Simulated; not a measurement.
## Cost against accuracy in the optics of PtSeS (model structure)

Aim: to see which settings the spectrum of PtSeS (model structure) depends on, and what each costs. The structure is a model built here, which may or may not match a known phase.

Method: DFT, PBE, plane-wave PAW, default files, scalar-relativistic, independent-particle optical response without local fields.

Most raw output is cut from this account.

In doubt: masses and optical values from hybrid runs of this build are listed as unsure, which bears on optical spectra.

### Step 1. The structure

The cell holds 3 atoms: 1 Pt, 1 Se and 1 S. Its edges and angles: a = 3.590 Å, b = 3.590 Å, c = 28.680 Å, α = 90.0°, β = 90.0°, γ = 120.0°. The Se of the upper face replaced by S in a single layer of PtSe2. Vacuum lies along c. The height across the vacuum is the one that the program set for its solve, not the one typed.

### Step 2. Relaxation

The structure was built or cut out here, so it is relaxed before any spectrum is computed.

This step: DFT, PBE, plane-wave PAW, default files, scalar-relativistic, relaxation.

Contents of input.yaml:

```yaml
crystal:
  lattice:
    - [3.59029255, 0.0, 0.0]
    - [-1.79514628, 3.10928455, 0.0]
    - [0.0, 0.0, 18.531]
  atoms:
    - { symbol: Pt, position: [0.33333333, 0.66666667, 0.5] }
    - { symbol: Se, position: [0.66666667, 0.33333333, 0.43416097] }
    - { symbol: S, position: [0.0, 0.0, 0.56583903] }
  periodic: [true, true, false]
kpoints:
  mp_grid: { grid: [9, 9, 1] }
scf:
  occupations: { method: fermi_dirac, width: 0.05 }
hamiltonian:
  xc: pbe
  pseudopotentials: { kind: paw }
output:
  forces: true
  stress: true
relax:
  f_tol: 0.02
  max_steps: 50
  cell: {}
```

Command:

```console
$ dft run input.yaml --threads 4 --pin off --max-ram 8192MiB --backend cpu --events-out ev --progress --plain --runs-dir out
```

The job ended after 12 s (4 threads of Intel Xeon 6975P-C (Granite Rapids), shared host; peak memory 0.64 GiB; 40 s of CPU time).

With the open boundary the program solves in a cell lengthened to 28.7 Å along the normal; volumes below are of that cell.

Relaxation path:

```csv
step,energy less that of the first step (eV),largest force component (eV/Å),volume (Å³)
1,0.0000,1.9667,320.16
2,-0.1610,0.5709,330.17
3,-0.1815,0.1261,333.40
4,-0.1821,0.0230,332.80
5,-0.1821,0.0032,332.75
6*,-0.1825,0.0032,332.75
```

Relaxation steps marked * repeat the geometry before them on a plane-wave basis chosen anew for their cell, so energy and pressure can jump there.

The run keeps the 6 symmetry operations that it works with, so distortions that break them were not tested.

```csv
cell as run,before,after,change
a (Å),3.590,3.660,+1.9 %
b (Å),3.590,3.660,+1.9 %
```

The atoms that moved most (Å, along periodic axes as changes of fractional coordinates times the final cell, across vacuum about the mean position):

```csv
atom,dx,dy,dz,length
Se2,0.000,0.000,-0.072,0.072
Pt1,0.000,0.000,0.044,0.044
S3,0.000,0.000,0.029,0.029
```

The relaxed structure:

```cif
data_structure
_symmetry_space_group_name_H-M 'P 1'
_symmetry_Int_Tables_number 1
_cell_length_a 3.6602
_cell_length_b 3.6602
_cell_length_c 28.6803
_cell_angle_alpha 90.000
_cell_angle_beta 90.000
_cell_angle_gamma 120.000
_cell_volume 332.75
loop_
_atom_site_label
_atom_site_type_symbol
_atom_site_fract_x
_atom_site_fract_y
_atom_site_fract_z
_atom_site_occupancy
Pt1 Pt 0.33333 0.66667 0.32459 1
Se2 Se 0.66667 0.33333 0.27800 1
S3 S 0.00000 0.00000 0.36660 1
```

The relaxation ends with a largest force component of 0.0032 eV/Å.

### Step 3. Spectrum

With the density converged, the vertical transitions are summed over the zone.

This step: DFT, PBE, plane-wave PAW, default files, scalar-relativistic, independent-particle optical response without local fields.

Contents of input.yaml:

```yaml
crystal:
  lattice:
    - [3.6601511963, 2.9e-09, 0.0]
    - [-1.8300756007, 3.1697839162, 0.0]
    - [0.0, 0.0, 28.6802522597]
  atoms:
    - { symbol: Pt, position: [0.3333333333, 0.6666666667, 0.3245853065] }
    - { symbol: Se, position: [0.6666666667, 0.3333333333, 0.2780022834] }
    - { symbol: S, position: [0.0, 0.0, 0.3665984461] }
  periodic: [true, true, false]
kpoints:
  mp_grid: { grid: [8, 8, 1] }
scf:
  occupations: { method: fixed }
hamiltonian:
  xc: pbe
  pseudopotentials: { kind: paw }
output:
  optics:
    e_range: [0, 20]
    de: 0.05
    sigma: 0.05
    nscf_kmesh: { grid: [15, 15, 1] }
    bands: { spectra_wanted_up_to: 20 }
```

The job ended after 45 s (4 threads; peak memory 1.6 GiB; 2.8 min of CPU time).

Read-outs, printed or worked out from the files:

```
static polarisability along x                         : 7.570 Å
onset (0.5 % absorbance, or the direct gap if higher) : 1.621 eV
strongest absorbance peak                             : 6.706 eV
peak absorbance                                       : 19.34 %
least direct gap on the mesh                          : 1.621 eV
bands summed                                          : 110
spectra valid up to                                   : 27.30 eV
program's estimate of the k-sum error in Im epsilon   : 0.07 %
electrons in the f-sum                                : 22.64
```

The absorbance of the free sheet, E ∥ x or y has structure finer than the step of the table below, so its rows give means over 0.5 eV, whole bins alone (the curve runs from 0 to 20 eV). Peaks (eV: height): 2.05: 18.8, 2.90: 18.2, 3.70: 13.0, 4.30: 12.9, 6.70: 19.3, 11.25: 13.4, 12.55: 13.7.

The absorbance of the free sheet, E ∥ x or y by photon energy; means over each step:

```csv
photon energy (eV),"absorbance of the free sheet, E ∥ x or y (%)"
1.0,0
1.5,3.24
2.0,15.8
2.5,11.7
3.0,14.2
3.5,10.1
4.0,8.10
4.5,6.61
5.0,6.24
5.5,4.95
6.0,11.0
6.5,16.3
7.0,14.5
7.5,9.74
8.0,6.34
8.5,5.00
9.0,5.02
9.5,6.11
10.0,7.80
10.5,7.59
11.0,9.67
11.5,12.0
12.0,11.1
12.5,12.6
13.0,8.72
13.5,8.04
14.0,7.98
14.5,6.86
15.0,6.34
15.5,5.23
16.0,4.37
16.5,4.40
17.0,4.16
17.5,3.75
18.0,3.34
18.5,3.24
19.0,2.85
19.5,2.65
```

### Step 4. Functional PBEsol

Another local or semilocal functional on the same cell shows how much of the result is the choice of functional.

This step: DFT, PBEsol, plane-wave PAW, default files, scalar-relativistic, independent-particle optical response without local fields.

input.yaml, as its differences from that of step 3:

```diff
@@ -15,3 +15,3 @@
 hamiltonian:
-  xc: pbe
+  xc: pbesol
   pseudopotentials: { kind: paw }
```

The job ended after 49 s (4 threads; peak memory 1.7 GiB; 3.1 min of CPU time).

Numbers from this step:

```
static polarisability along x                         : 7.786 Å
onset (0.5 % absorbance, or the direct gap if higher) : 1.581 eV
strongest absorbance peak                             : 6.655 eV
peak absorbance                                       : 19.31 %
least direct gap on the mesh                          : 1.581 eV
spectra valid up to                                   : 27.32 eV
program's estimate of the k-sum error in Im epsilon   : 0.08 %
electrons in the f-sum                                : 22.68
```

The absorbance of the free sheet has structure finer than the step of the table below, so its rows give means over 0.5 eV, whole bins alone (the curve runs from 0 to 20 eV). Peaks (eV: height): base run 2.05: 18.8, 2.90: 18.2, 3.70: 13.0, 4.30: 12.9, 6.70: 19.3, 11.25: 13.4, 12.55: 13.7; functional PBEsol 1.80: 16.1, 2.00: 18.5, 2.85: 17.8, 3.70: 12.7, 6.65: 19.3, 11.25: 13.4, 12.45: 13.7.

The runs together. Absorbance of the free sheet against photon energy; means over each step:

```csv
photon energy (eV),base run (%),functional PBEsol (%)
1.0,0,0
1.5,3.24,4.07
2.0,15.8,16.0
2.5,11.7,11.5
3.0,14.2,13.9
3.5,10.1,10.1
4.0,8.10,8.09
4.5,6.61,6.57
5.0,6.24,6.27
5.5,4.95,5.32
6.0,11.0,12.1
6.5,16.3,16.6
7.0,14.5,13.8
7.5,9.74,9.70
8.0,6.34,6.32
8.5,5.00,4.90
9.0,5.02,5.18
9.5,6.11,6.21
10.0,7.80,7.94
10.5,7.59,7.74
11.0,9.67,10.1
11.5,12.0,11.9
12.0,11.1,11.2
12.5,12.6,12.4
13.0,8.72,8.29
13.5,8.04,8.01
14.0,7.98,7.78
14.5,6.86,6.67
15.0,6.34,6.17
15.5,5.23,5.13
16.0,4.37,4.25
16.5,4.40,4.37
17.0,4.16,4.15
17.5,3.75,3.69
18.0,3.34,3.31
18.5,3.24,3.22
19.0,2.85,2.85
19.5,2.65,2.63
```

The static polarisability goes from 7.57 to 7.79 Å, the least direct gap goes from 1.62 to 1.58 eV, the onset goes from 1.62 to 1.58 eV and the strongest peak goes from 6.71 to 6.66 eV, at about the same cost.

### Step 5. Scissors of 0.5 eV

A scissors shift moves all empty bands up rigidly, as a cheap stand-in for the quasiparticle correction.

This step: DFT, PBE, plane-wave PAW, default files, scalar-relativistic, independent-particle optical response without local fields.

input.yaml, as its differences from that of step 4:

```diff
@@ -15,3 +15,3 @@
 hamiltonian:
-  xc: pbesol
+  xc: pbe
   pseudopotentials: { kind: paw }
@@ -22,2 +22,3 @@
     sigma: 0.05
+    scissors: 0.5
     nscf_kmesh: { grid: [15, 15, 1] }
```

It took 38 s on 4 threads; peak memory 1.7 GiB.

This step gave:

- static polarisability along x: 6.421 Å
- onset (0.5 % absorbance, or the direct gap if higher): 2.121 eV
- strongest absorbance peak: 2.555 eV
- peak absorbance: 22.25 %
- least direct gap on the mesh: 2.121 eV
- bands summed: 106
- spectra valid up to: 26.97 eV
- program's estimate of the k-sum error in Im epsilon: 0.21 %
- electrons in the f-sum: 22.43

The absorbance of the free sheet has structure finer than the step of the table below, so its rows give means over 1 eV, whole bins alone (the curve runs from 0 to 20 eV). Peaks (eV: height): base run 2.0: 18.8, 2.9: 18.2, 3.7: 13.0, 4.3: 12.9, 6.7: 19.3, 11.2: 13.4, 12.6: 13.7; scissors of 0.5 eV 2.4: 19.7, 2.5: 22.2, 3.4: 20.6, 4.2: 14.4, 4.8: 14.1, 7.2: 20.4, 13.1: 14.2.

The runs together. Table of absorbance of the free sheet by photon energy; means over each step:

```csv
photon energy (eV),base run (%),scissors of 0.5 eV (%)
1,0.00118,0
2,12.5,6.34
3,12.3,16.6
4,8.98,11.7
5,5.54,7.13
6,10.5,6.98
7,14.6,16.4
8,6.36,10.3
9,5.22,5.68
10,7.29,6.43
11,9.83,8.20
12,11.6,12.0
13,9.44,11.9
14,7.82,8.12
15,6.24,7.31
16,4.51,5.44
17,4.16,4.41
18,3.39,3.87
19,2.93,3.23
```

The static polarisability goes from 7.57 to 6.42 Å, the least direct gap goes from 1.62 to 2.12 eV, the onset goes from 1.62 to 2.12 eV and the strongest peak, at 6.71 eV before, now lies at 2.55 eV, at about the same cost.

### Step 6. A changed input

In this try the input is made faulty on purpose, to show what that does.

input.yaml, as its differences from that of step 5:

```diff
@@ -14,2 +14,3 @@
   occupations: { method: fixed }
+  max_iter: 80
 hamiltonian:
@@ -22,4 +23,5 @@
     sigma: 0.05
-    scissors: 0.5
     nscf_kmesh: { grid: [15, 15, 1] }
     bands: { spectra_wanted_up_to: 20 }
+basis:
+  ecutwfc: "520 ev"
```

Elapsed: 0.03 s, on 4 threads; peak memory 0.031 GiB.

The run ended with an error.

The program's message: “Error: YAML parse error: error: line 27 column 12: unknown unit factor `ev` — a unit is read by its exact case: `eV` is a unit here, `ev` is not”

The change that led to it: basis.ecutwfc = "520 ev".

The base run's input doesn't have this fault.

### Step 7. Functional LDA

The cell stays as it is, so only the potential changes with the functional.

This step: DFT, LDA, plane-wave PAW, default files, scalar-relativistic, independent-particle optical response without local fields.

input.yaml, as its differences from that of step 6:

```diff
@@ -14,5 +14,4 @@
   occupations: { method: fixed }
-  max_iter: 80
 hamiltonian:
-  xc: pbe
+  xc: lda
   pseudopotentials: { kind: paw }
@@ -25,3 +24 @@
     bands: { spectra_wanted_up_to: 20 }
-basis:
-  ecutwfc: "520 ev"
```

Wall time 49 s (4 threads); peak memory 1.6 GiB.

This step gave:

```
static polarisability along x                         : 8.068 Å
onset (0.5 % absorbance, or the direct gap if higher) : 1.542 eV
strongest absorbance peak                             : 6.583 eV
peak absorbance                                       : 19.06 %
least direct gap on the mesh                          : 1.542 eV
bands summed                                          : 109
spectra valid up to                                   : 27.12 eV
program's estimate of the k-sum error in Im epsilon   : 0.07 %
electrons in the f-sum                                : 22.63
```

The absorbance of the free sheet has structure finer than the step of the table below, so its rows give means over 0.5 eV, whole bins alone (the curve runs from 0 to 20 eV). Peaks (eV: height): base run 2.05: 18.8, 2.90: 18.2, 3.70: 13.0, 4.30: 12.9, 6.70: 19.3, 11.25: 13.4, 12.55: 13.7; functional LDA 2.00: 18.5, 2.85: 17.9, 3.65: 12.6, 6.10: 17.1, 6.60: 18.9, 11.20: 13.1, 12.50: 14.8.

The runs together. Table of absorbance of the free sheet by photon energy; means over each step:

```csv
photon energy (eV),base run (%),functional LDA (%)
1.0,0,0
1.5,3.24,5.30
2.0,15.8,16.1
2.5,11.7,11.4
3.0,14.2,13.5
3.5,10.1,10.2
4.0,8.10,8.11
4.5,6.61,6.12
5.0,6.24,6.73
5.5,4.95,5.89
6.0,11.0,13.0
6.5,16.3,16.3
7.0,14.5,13.2
7.5,9.74,9.14
8.0,6.34,5.93
8.5,5.00,4.87
9.0,5.02,5.20
9.5,6.11,6.32
10.0,7.80,7.84
10.5,7.59,7.55
11.0,9.67,10.2
11.5,12.0,11.5
12.0,11.1,10.8
12.5,12.6,12.1
13.0,8.72,8.34
13.5,8.04,7.98
14.0,7.98,7.63
14.5,6.86,6.64
15.0,6.34,6.10
15.5,5.23,5.09
16.0,4.37,4.26
16.5,4.40,4.39
17.0,4.16,4.17
17.5,3.75,3.68
18.0,3.34,3.36
18.5,3.24,3.25
19.0,2.85,2.82
19.5,2.65,2.64
```

The static polarisability goes from 7.57 to 8.07 Å, the least direct gap goes from 1.62 to 1.54 eV, the onset goes from 1.62 to 1.54 eV and the strongest peak goes from 6.71 to 6.58 eV, at about the same cost.

### Step 8. Hybrid HSE06

With a share of exact exchange the empty bands move up; the electron-hole attraction is still left out at this level.

This step: DFT, HSE06, plane-wave PAW, default files, scalar-relativistic, independent-particle optical response without local fields.

input.yaml, as its differences from that of step 7:

```diff
@@ -11,7 +11,8 @@
 kpoints:
-  mp_grid: { grid: [8, 8, 1] }
+  mp_grid: { grid: [5, 5, 1] }
 scf:
   occupations: { method: fixed }
+  n_extra_bands: 16
 hamiltonian:
-  xc: lda
+  xc: hse06
   pseudopotentials: { kind: paw }
@@ -21,4 +22,4 @@
     de: 0.05
-    sigma: 0.05
-    nscf_kmesh: { grid: [15, 15, 1] }
-    bands: { spectra_wanted_up_to: 20 }
+    sigma: 0.15
+    nscf_kmesh: { grid: [9, 9, 1] }
+    bands: scf
```

Wall time 12 min (4 threads); peak memory 3.7 GiB; 42 min of CPU time.

Numbers from this step:

| Item | Value |
| --- | --- |
| static polarisability along x | 5.009 Å |
| least direct gap on the mesh | 2.329 eV |
| bands summed | 36 |
| spectra valid up to | 8.035 eV |
| electrons in the f-sum | 17.30 |

The sum runs over mesh points 0.22 Å⁻¹ apart with no interpolation, so peaks are partly noise of the mesh and static values carry its error.

The runs together. The absorbance of the free sheet by photon energy; read off at these points:

```csv
photon energy (eV),base run (%),hybrid HSE06 (%)
1.00,0,0
1.50,0.0468,0
1.85,16.3,2.1e-4
2.00,17.5,0.0503
2.50,9.95,10.8
2.70,13.1,17.6
2.90,18.2,12.8
3.00,14.9,11.0
3.50,9.27,17.0
4.00,7.07,17.2
4.50,4.37,5.33
5.00,6.48,9.82
5.50,5.36,7.87
6.00,10.2,4.78
6.50,16.2,8.74
6.70,19.3,5.67
7.00,13.7,5.61
7.50,9.43,12.5
8.00,6.52,18.1
8.50,4.81,-
9.00,4.86,-
9.50,6.38,-
10.00,7.71,-
10.50,7.24,-
11.00,10.2,-
11.50,12.0,-
12.00,11.0,-
12.50,13.3,-
13.00,8.86,-
13.50,8.15,-
14.00,8.28,-
14.50,6.55,-
15.00,6.42,-
15.50,4.83,-
16.00,4.35,-
16.50,4.45,-
17.00,4.09,-
17.50,3.63,-
18.00,3.47,-
18.50,3.27,-
19.00,2.87,-
19.50,2.70,-
20.00,2.51,-
```

The static polarisability goes from 7.57 to 5.01 Å and the least direct gap goes from 1.62 to 2.33 eV, at 16 times the base run's time. The lines are 0.15 eV wide here and 0.05 eV there, which moves peaks by itself. Part of this change is the error of a sum at mesh points without interpolation, not the method.

### Step 9. Cost and result

Missteps, static runs and runs along another axis are left out of this table.

Times are for 4 threads of Intel Xeon 6975P-C (Granite Rapids), shared host. Results by setting:

```csv
no.,run,static polarisability along x (Å),least direct gap on the mesh (eV),time,memory (GiB)
1,spectrum,7.570,1.621,45 s,1.6
2,functional PBEsol,7.786,1.581,49 s,1.7
3,scissors of 0.5 eV,6.421,2.121,38 s,1.7
4,functional LDA,8.068,1.542,49 s,1.6
5,hybrid HSE06 (k not converged),5.009,2.329,12 min,3.7
```

### Step 10. Results

```yaml
static_polarisability_along_x: 7.57 Å
onset_0p5_absorbance_or_the_direct_gap_if_higher: 1.62 eV
strongest_absorbance_peak: 6.71 eV
peak_absorbance: 19.3 %
```

In words: The static polarisability, missteps apart, moves most in “hybrid HSE06” (-34 %, partly through the sum over k), “scissors of 0.5 eV” (-15 %) and “functional LDA” (+7 %). Lines 0.05 eV wide carry a tail of absorption under the direct gap, past the threshold already at 1.52 eV. Across the runs of step 9 the static polarisability along x runs from 5.01 Å (hybrid HSE06 (k not converged)) to 8.07 Å (functional LDA), while the wall time spans a factor of 19. Excitons and phonon-assisted transitions are missing, and so are local fields; PBE gaps are as a rule too small, which pulls the onset down and the polarisability up. In the base run ε includes the program's bounded estimate of what the bands above those summed add. Spin-orbit coupling is left out although heavy atoms are present. In the base run the cell is 28.7 Å high, and the in-plane polarisability is (ε − 1) times that height over 4π; a run in another cell uses its own height.

[Logs are printed without paths, hosts, clocks, repeated set-up lines and the standing remarks that a program may print on its own settings, such as how far it seeks lower states.]

[Hosts, paths, dates, database ids (printed as entryN), source tags and the programs' standing remarks are cut or masked in the printed files.]
